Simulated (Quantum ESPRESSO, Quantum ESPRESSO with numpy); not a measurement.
# BP under uniaxial strain along [110], part 3 of 3

How do the gap, the valleys and the masses of BP change under stress along [110]? The cell was relaxed beforehand at this level; its volume lies 0.6 % over that of the starting entry.

Quantum ESPRESSO 7.5; DFT PBE, scalar-relativistic, plane waves, GBRV ultrasoft pseudopotentials.

So far, gap (eV): step 4 (band edges, strain +0 %) 1.26; step 8 (strain 0.005) 1.21; step 10 (strain -0.01) 1.15; step 12 (strain 0.01) 1.15; step 14 (strain -0.015) 1.09.

**16. Band edges, strain +1.5 %**

Contents of bands.in:

```
 &control
  verbosity = 'high'
    calculation='bands',
    prefix='x',
    outdir='./tmp',
    pseudo_dir='./pseudo',
 /
 &system
  nbnd = 12
    ibrav=0,
    nat=2,
    ntyp=2,
    ecutwfc=40.0,
    ecutrho=240.0,
    occupations='smearing',
    smearing='gaussian',
    degauss=0.001,
 /
 &electrons
  diago_full_acc = .true.
  diago_thr_init = 1.0d-9
    conv_thr=1.0d-10,
    mixing_beta=0.7,
    electron_maxstep=100,
 /
 ATOMIC_SPECIES
 B      10.8100  B.upf
 P      30.9738  P.upf
CELL_PARAMETERS angstrom
     0.017338427    2.290079584    2.266075998
     2.290079584    0.017338427    2.266075998
     2.307418012    2.307418012    0.000000000
ATOMIC_POSITIONS crystal
 B     -0.000596584  -0.000596584   0.000596584
 P      0.750596584   0.750596584   0.749403416
K_POINTS crystal
 159
  -0.000654481  0.414235087  0.413580606 1
  -0.000544102  0.428814187  0.428270085 1
   0.013924618  0.414345467  0.428270085 1
   0.013771806  0.428661375  0.413580606 1
   0.009732549  0.424622118  0.434354666 1
  -0.010885411  0.424466017  0.413580606 1
   0.009624495  0.434744993  0.423967636 1
  -0.010777357  0.414343141  0.423967636 1
      [... 151 more points cut here ...]
```

Run with:

```bash
OMP_NUM_THREADS=1 mpirun -n 4 pw.x -nk 4 -in bands.in > bands.out
```

The program printed:

```text
[banner, memory and clock lines left out]
Program PWSCF v.7.5

     Atomic positions and unit cell read from directory:
     ./tmp/x.save/

     Message from routine setup:
     using ibrav=0 with symmetry is DISCOURAGED, use correct ibrav instead

     G-vector sticks info

     bravais-lattice index     =            0
     lattice parameter (alat)  =       6.0883  a.u.
     unit-cell volume          =     160.3900 (a.u.)^3
     number of atoms/cell      =            2
     number of atomic types    =            2
     number of electrons       =         8.00
[...]
23.6294  24.9577  26.8676  27.2738

          k = 0.5828 0.0152 0.0000 (   686 PWs)   bands (ev):

    -2.5354   1.6191   5.1091   5.1304  10.3281  11.2853  19.9318  20.1939
    23.4482  24.7629  26.6555  27.6081

          k = 0.5828-0.0053 0.0205 (   685 PWs)   bands (ev):

    -2.5323   1.6144   5.1089   5.1347  10.3281  11.2823  19.9255  20.1536
    23.4755  24.7719  26.7721  27.4693

     [... levels at further points cut ...]
          k = 0.0089-0.0089-0.0089 (   685 PWs)   bands (ev):

    -6.3131   8.8905   8.9873   9.0388  12.2741  12.3273  12.5233  16.1318
    20.4116  20.8213  21.0816  24.4497

     XML data file, pseudopotentials, collected wavefunctions
```

Elapsed: 7.1 s, on 4 MPI ranks of Arm Neoverse V2, shared host; peak memory 0.16 GiB.

Principal masses from central differences at 0.008 and 0.03 1/Å; none where several bands meet, where no mass tensor could be fitted or where the gap at the point is too small for a parabola; 0.04 and 0.08 1/Å away from Γ, extrapolated to zero step, since the plane-wave count jumps with k. Band extrema:

```csv
band,point,k1,k2,k3,valleys in the zone,degeneracy,E - E_VBM (eV),direct gap there (eV),m1 (m_e),m2 (m_e),m3 (m_e),DOS mass of one valley (m_e),conductivity mass (m_e),non-parabolicity (1/eV)
conduction,Γ-X,-7.00e-4,0.4142,0.4136,4,1,1.252,5.155,0.226,0.228,1.28,0.405,0.313,-
conduction,Γ-X,0.4173,0.4173,0,2,1,1.097,5.007,0.188,0.294,1.38,0.425,0.318,-
valence,Γ,0,0,0,1,1,0,3.218,0.235,0.277,0.34,0.281,0.277,-
```

The gap is 1.097 eV, -159 meV against the first member of the series.

**17. Cell, strain -2 %**

The cell differs from the one that the last finished run ended in (a 3.222 → 3.206 Å, b 3.222 → 3.206 Å, c 3.263 → 3.151 Å, α 59.6 → 60.6°, β 59.6 → 60.6°, γ 59.8 → 60.2°).

Contents of relax.in:

```
 &control
    calculation='relax',
    prefix='x',
    outdir='./tmp',
    pseudo_dir='./pseudo',
    tprnfor=.true.,
    tstress=.true.,
    forc_conv_thr=1.5d-04,
    etot_conv_thr=1.0d-06,
    nstep=40,
 /
 &system
    ibrav=0,
    nat=2,
    ntyp=2,
    ecutwfc=40.0,
    ecutrho=240.0,
    occupations='smearing',
    smearing='gaussian',
    degauss=0.001,
 /
 &electrons
    conv_thr=1.0d-10,
    mixing_beta=0.7,
    electron_maxstep=100,
 /
 &ions
 /
ATOMIC_SPECIES
 B      10.8100  B.upf
 P      30.9738  P.upf
CELL_PARAMETERS angstrom
    -0.023117903    2.250969776    2.282974557
     2.250969776   -0.023117903    2.282974557
     2.227851873    2.227851873    0.000000000
ATOMIC_POSITIONS crystal
 B      0.000000000   0.000000000   0.000000000
 P      0.750000000   0.750000000   0.750000000
K_POINTS automatic
 8 8 8 0 0 0
```

Run with:

```bash
OMP_NUM_THREADS=1 mpirun -n 4 pw.x -nk 4 -in relax.in > relax.out
```

The program printed:

```text
[banner, memory and clock lines left out]
Program PWSCF v.7.5

     Message from routine setup:
     using ibrav=0 with symmetry is DISCOURAGED, use correct ibrav instead

     G-vector sticks info

     bravais-lattice index     =            0
     lattice parameter (alat)  =       6.0587  a.u.
     unit-cell volume          =     156.1066 (a.u.)^3
     number of atoms/cell      =            2
     number of atomic types    =            2
[...]
bfgs converged in   4 scf cycles and   3 bfgs steps
     (criteria: energy <  1.0E-06 Ry, force <  1.5E-04 Ry/Bohr)

     End of BFGS Geometry Optimization

     Final energy             =     -21.9724965711 Ry

     File ./tmp/x.bfgs deleted, as requested
Begin final coordinates

ATOMIC_POSITIONS (crystal)
B                0.0008769927        0.0008769927       -0.0008769927
P                0.7491230073        0.7491230073        0.7508769927
End final coordinates

     XML data file, charge density, pseudopotentials, collected wavefunctions
[key lines of the parts left out:]
!    total energy              =     -21.97249657 Ry
the Fermi energy is    10.3581 ev
convergence has been achieved in   1 iterations
```

Run time: 5.5 s. Hardware: 4 MPI ranks; peak memory 0.16 GiB.

With a free strain of +0.03 % and +0.43 %, built into this cell, the stress on the free axes is gone.

**18. Band edges, strain -2 %**

Contents of bands.in:

```
 &control
  verbosity = 'high'
    calculation='bands',
    prefix='x',
    outdir='./tmp',
    pseudo_dir='./pseudo',
 /
 &system
  nbnd = 12
    ibrav=0,
    nat=2,
    ntyp=2,
    ecutwfc=40.0,
    ecutrho=240.0,
    occupations='smearing',
    smearing='gaussian',
    degauss=0.001,
 /
 &electrons
  diago_full_acc = .true.
  diago_thr_init = 1.0d-9
    conv_thr=1.0d-10,
    mixing_beta=0.7,
    electron_maxstep=100,
 /
 ATOMIC_SPECIES
 B      10.8100  B.upf
 P      30.9738  P.upf
CELL_PARAMETERS angstrom
    -0.023117903    2.250969776    2.282974557
     2.250969776   -0.023117903    2.282974557
     2.227851873    2.227851873    0.000000000
ATOMIC_POSITIONS crystal
 B      0.000876993   0.000876993  -0.000876993
 P      0.749123007   0.749123007   0.750876993
K_POINTS crystal
 159
   0.000842768  0.415790971  0.416633738 1
   0.000695594  0.430121089  0.430816684 1
   0.015172886  0.415643798  0.430816684 1
   0.015376635  0.430324838  0.416633738 1
   0.010871625  0.425819828  0.436691452 1
  -0.009394224  0.426027962  0.416633738 1
   0.011015697  0.436200891  0.426662595 1
  -0.009538296  0.415646899  0.426662595 1
      [... 151 more points cut here ...]
```

Run with:

```bash
OMP_NUM_THREADS=1 mpirun -n 4 pw.x -nk 4 -in bands.in > bands.out
```

The program printed:

```text
[banner, memory and clock lines left out]
Program PWSCF v.7.5

     Atomic positions and unit cell read from directory:
     ./tmp/x.save/

     Message from routine setup:
     using ibrav=0 with symmetry is DISCOURAGED, use correct ibrav instead

     G-vector sticks info

     bravais-lattice index     =            0
     lattice parameter (alat)  =       6.0587  a.u.
     unit-cell volume          =     156.1066 (a.u.)^3
     number of atoms/cell      =            2
     number of atomic types    =            2
     number of electrons       =         8.00
[...]
24.4042  25.4802  27.6742  27.8155

          k = 0.5923 0.0277 0.0000 (   671 PWs)   bands (ev):

    -2.2165   1.9396   5.2924   5.3276  10.5521  11.5092  20.4890  20.7330
    24.2664  25.3295  27.6373  28.1875

          k = 0.5923 0.0073 0.0204 (   673 PWs)   bands (ev):

    -2.2210   1.9462   5.2917   5.3223  10.5521  11.5136  20.4458  20.8370
    24.2504  25.2992  27.5607  28.1267

     [... levels at further points cut ...]
          k = 0.0088-0.0088-0.0088 (   651 PWs)   bands (ev):

    -6.1877   9.2363   9.2879   9.4905  12.5914  12.8206  12.9319  16.9148
    20.9614  21.2042  21.5845  24.7704

     XML data file, pseudopotentials, collected wavefunctions
```

Run time: 6.9 s. Hardware: 4 MPI ranks; peak memory 0.16 GiB; 27 s of CPU time.

Principal masses from central differences at 0.008 and 0.03 1/Å; none where several bands meet, where no mass tensor could be fitted or where the gap at the point is too small for a parabola; 0.04 and 0.08 1/Å away from Γ, extrapolated to zero step, since the plane-wave count jumps with k. Band extrema:

| band | point | k1 | k2 | k3 | valleys in the zone | degeneracy | E - E_VBM (eV) | direct gap there (eV) | m1 (m_e) | m2 (m_e) | m3 (m_e) | DOS mass of one valley (m_e) | conductivity mass (m_e) | non-parabolicity (1/eV) |
| --- | --- | --- | --- | --- | --- | --- | --- | --- | --- | --- | --- | --- | --- | --- |
| conduction | Γ-X | 8.00e-4 | 0.4158 | 0.4166 | 4 | 1 | 1.03 | 5.19 | 0.225 | 0.228 | 1.27 | 0.403 | 0.312 | - |
| conduction | Γ-X | 0.4335 | 0.4335 | 0 | 2 | 1 | 1.159 | 5.076 | 0.167 | 0.375 | 2.03 | 0.503 | 0.328 | - |
| valence | Γ | 0 | 0 | 0 | 1 | 1 | 0 | 3.084 | 0.154 | 0.264 | 2.54 | 0.469 | 0.281 | - |

The gap is 1.030 eV, -226 meV against the first member of the series.

**19. Cell, strain +2 %**

The cell differs from the one that the last finished run ended in (a 3.206 → 3.224 Å, b 3.206 → 3.224 Å, c 3.151 → 3.279 Å, α 60.6 → 59.4°, β 60.6 → 59.4°, γ 60.2 → 59.8°).

Changes to relax.in since step 17:

```diff
@@ -32,5 +32,5 @@
 CELL_PARAMETERS angstrom
-    -0.023117903    2.250969776    2.282974557
-     2.250969776   -0.023117903    2.282974557
-     2.227851873    2.227851873    0.000000000
+     0.023117903    2.295666700    2.263661919
+     2.295666700    0.023117903    2.263661919
+     2.318784603    2.318784603    0.000000000
 ATOMIC_POSITIONS crystal
```

Run with:

```bash
OMP_NUM_THREADS=1 mpirun -n 4 pw.x -nk 4 -in relax.in > relax.out
```

The program printed:

```text
[banner, memory and clock lines left out]
Program PWSCF v.7.5

     Message from routine setup:
     using ibrav=0 with symmetry is DISCOURAGED, use correct ibrav instead

     G-vector sticks info

     bravais-lattice index     =            0
     lattice parameter (alat)  =       6.0927  a.u.
     unit-cell volume          =     160.9948 (a.u.)^3
     number of atoms/cell      =            2
     number of atomic types    =            2
[...]
bfgs converged in   4 scf cycles and   3 bfgs steps
     (criteria: energy <  1.0E-06 Ry, force <  1.5E-04 Ry/Bohr)

     End of BFGS Geometry Optimization

     Final energy             =     -21.9725685245 Ry

     File ./tmp/x.bfgs deleted, as requested
Begin final coordinates

ATOMIC_POSITIONS (crystal)
B               -0.0007837666       -0.0007837666        0.0007837666
P                0.7507837666        0.7507837666        0.7492162334
End final coordinates

     XML data file, charge density, pseudopotentials, collected wavefunctions
[key lines of the parts left out:]
!    total energy              =     -21.97256852 Ry
the Fermi energy is     9.8918 ev
convergence has been achieved in   1 iterations
```

Elapsed: 5.5 s, on 4 MPI ranks; peak memory 0.16 GiB; 22 s of CPU time.

With a free strain of -0.03 % and -0.43 %, built into this cell, the stress on the free axes is gone.

**20. Band edges, strain +2 %**

Contents of bands.in:

```
 &control
  verbosity = 'high'
    calculation='bands',
    prefix='x',
    outdir='./tmp',
    pseudo_dir='./pseudo',
 /
 &system
  nbnd = 12
    ibrav=0,
    nat=2,
    ntyp=2,
    ecutwfc=40.0,
    ecutrho=240.0,
    occupations='smearing',
    smearing='gaussian',
    degauss=0.001,
 /
 &electrons
  diago_full_acc = .true.
  diago_thr_init = 1.0d-9
    conv_thr=1.0d-10,
    mixing_beta=0.7,
    electron_maxstep=100,
 /
 ATOMIC_SPECIES
 B      10.8100  B.upf
 P      30.9738  P.upf
CELL_PARAMETERS angstrom
     0.023117903    2.295666700    2.263661919
     2.295666700    0.023117903    2.263661919
     2.318784603    2.318784603    0.000000000
ATOMIC_POSITIONS crystal
 B     -0.000783767  -0.000783767   0.000783767
 P      0.750783767   0.750783767   0.749216233
K_POINTS crystal
 159
  -0.000877087  0.414038633  0.413161546 1
  -0.000729914  0.428653301  0.427923387 1
   0.013737581  0.414185806  0.427923387 1
   0.013533832  0.428449552  0.413161546 1
   0.009561111  0.424476831  0.434037942 1
  -0.011107151  0.424268697  0.413161546 1
   0.009417039  0.434562823  0.423599744 1
  -0.010963079  0.414182705  0.423599744 1
      [... 151 more points cut here ...]
```

Run with:

```bash
OMP_NUM_THREADS=1 mpirun -n 4 pw.x -nk 4 -in bands.in > bands.out
```

The program printed:

```text
[banner, memory and clock lines left out]
Program PWSCF v.7.5

     Atomic positions and unit cell read from directory:
     ./tmp/x.save/

     Message from routine setup:
     using ibrav=0 with symmetry is DISCOURAGED, use correct ibrav instead

     G-vector sticks info

     bravais-lattice index     =            0
     lattice parameter (alat)  =       6.0927  a.u.
     unit-cell volume          =     160.9948 (a.u.)^3
     number of atoms/cell      =            2
     number of atomic types    =            2
     number of electrons       =         8.00
[...]
23.5178  24.9032  26.6707  27.1939

          k = 0.5816 0.0134-0.0000 (   688 PWs)   bands (ev):

    -2.5778   1.5753   5.0805   5.1092  10.2983  11.2547  19.8089  20.1445
    23.3258  24.7061  26.4649  27.5290

          k = 0.5816-0.0071 0.0205 (   686 PWs)   bands (ev):

    -2.5736   1.5691   5.0811   5.1142  10.2982  11.2508  19.7865  20.1051
    23.3632  24.7168  26.6112  27.3592

     [... levels at further points cut ...]
          k = 0.0089-0.0089-0.0089 (   685 PWs)   bands (ev):

    -6.3304   8.8145   8.9436   9.0080  12.1864  12.2509  12.5156  16.0325
    20.3399  20.7199  21.0621  24.3297

     XML data file, pseudopotentials, collected wavefunctions
```

Wall time 7.1 s (4 MPI ranks); peak memory 0.16 GiB; 28 s of CPU time.

Principal masses from central differences at 0.008 and 0.03 1/Å; none where several bands meet, where no mass tensor could be fitted or where the gap at the point is too small for a parabola; 0.04 and 0.08 1/Å away from Γ, extrapolated to zero step, since the plane-wave count jumps with k. Band extrema:

```csv
band,point,k1,k2,k3,valleys in the zone,degeneracy,E - E_VBM (eV),direct gap there (eV),m1 (m_e),m2 (m_e),m3 (m_e),DOS mass of one valley (m_e),conductivity mass (m_e),non-parabolicity (1/eV)
conduction,Γ-X,-9.00e-4,0.414,0.4132,4,1,1.253,5.145,0.226,0.229,1.29,0.405,0.313,-
conduction,Γ-X,0.4215,0.4215,0,2,1,1.038,4.953,0.179,0.328,1.51,0.446,0.323,-
valence,Γ,0,0,0,1,1,0,3.161,0.226,0.279,0.337,0.277,0.273,-
```

The gap is 1.038 eV, -218 meV against the first member of the series.

**21. The series**

This step: DFT PBE, scalar-relativistic, plane waves, GBRV ultrasoft pseudopotentials (Quantum ESPRESSO with numpy post-processing).

Strain along 110 imposed, the two axes across it free; first free axis [1-10], second 001. Series, by row:

| imposed strain | strain of the first free axis | strain of the second free axis | pressure (GPa) | volume (Å³/atom) | gap (eV) | VBM | CBM | electron conductivity mass (m_e) | hole conductivity mass (m_e) | next valence level below the top (eV) | next conduction valley above the bottom (eV) |
| --- | --- | --- | --- | --- | --- | --- | --- | --- | --- | --- | --- |
| -0.02 | 3.40e-4 | 0.00425 | 2.64 | 11.57 | 1.03 | Γ | Γ-X (0,0.42,0.42) | 0.312 | 0.281 | - | 0.1297 |
| -0.015 | 2.50e-4 | 0.00319 | 1.95 | 11.61 | 1.089 | Γ | Γ-X (0,0.42,0.42) | 0.312 | 0.281 | - | 0.1079 |
| -0.01 | 1.70e-4 | 0.00212 | 1.28 | 11.66 | 1.147 | Γ | Γ-X (0,0.42,0.42) | 0.312 | 0.281 | 0.089 | 0.0783 |
| -0.005 | 8.00e-5 | 0.00106 | 0.63 | 11.7 | 1.202 | Γ | Γ-X (0,0.42,0.42) | 0.312 | 0.281 | 0.043 | 0.0421 |
| 0 | 0 | 0 | 0 | 11.75 | 1.256 | Γ | Γ-X (0,0.41,0.41) | 0.312 | 0.366 | - | - |
| 0.005 | -8.00e-5 | -0.00106 | -0.61 | 11.79 | 1.207 | Γ | Γ-X (0.41,0.41,0) | 0.313 | - | 0.0138 | 0.0472 |
| 0.01 | -1.70e-4 | -0.00212 | -1.21 | 11.84 | 1.154 | Γ | Γ-X (0.42,0.42,0) | 0.315 | - | 0.0275 | 0.099 |
| 0.015 | -2.50e-4 | -0.00319 | -1.79 | 11.88 | 1.097 | Γ | Γ-X (0.42,0.42,0) | 0.318 | 0.277 | 0.0412 | 0.1551 |
| 0.02 | -3.40e-4 | -0.00425 | -2.36 | 11.93 | 1.038 | Γ | Γ-X (0.42,0.42,0) | 0.323 | 0.273 | 0.0551 | 0.2151 |

**22. Summary of results**

| Item | Value |
| --- | --- |
| strain -2 % | gap 1.030 eV, electron conductivity mass 0.312 mₑ |
| strain -1.5 % | gap 1.089 eV, electron conductivity mass 0.312 mₑ |
| strain -1 % | gap 1.147 eV, electron conductivity mass 0.312 mₑ |
| strain -0.5 % | gap 1.202 eV, electron conductivity mass 0.312 mₑ |
| strain +0 % | gap 1.256 eV, electron conductivity mass 0.312 mₑ |
| strain +0.5 % | gap 1.207 eV, electron conductivity mass 0.313 mₑ |
| strain +1 % | gap 1.154 eV, electron conductivity mass 0.315 mₑ |
| strain +1.5 % | gap 1.097 eV, electron conductivity mass 0.318 mₑ |
| strain +2 % | gap 1.038 eV, electron conductivity mass 0.323 mₑ |

What this shows: Under compression the gap changes by -113 meV for each per cent of compression (line through 5 points, worst residual 2 meV). Under tension the gap changes by -109 meV for each per cent of tension (line through 5 points, worst residual 3 meV). At small strain [1-10] responds with -0.02 times the imposed strain, and [001] with -0.21 times. The strain splits the valence top: the next level lies 89 meV below it at -1 % and 28 meV below it at +1 %. Without spin–orbit coupling, spacings that are not well above its splitting, and the hole masses, are not those of the real crystal. The structure type is kept, and no dislocations or phase changes relieve the strain. Valleys keep the names that they have in the unstrained crystal. The electron mass in the table averages three directions; which valleys are lowest decides the masses in and across the plane. Masses in the series are curvatures where the edge is a single band and thermal averages where it is degenerate or crowded, so they are not all alike in kind. Semilocal functionals usually give gaps that are too small, and light masses that are too light along with them. Principal masses come from a fit over all directions and scatter against single directions by up to about 15 % where the bands are not parabolic.

[Launcher and loader lines and one remark on files are left out of these logs.]

[Logs are printed without paths, hosts, clocks, repeated set-up lines and the standing remarks that a program may print on its own settings, such as how far it seeks lower states.]

[Hosts, paths, dates, database ids (printed as entryN), source tags and the programs' standing remarks are cut or masked in the printed files.]
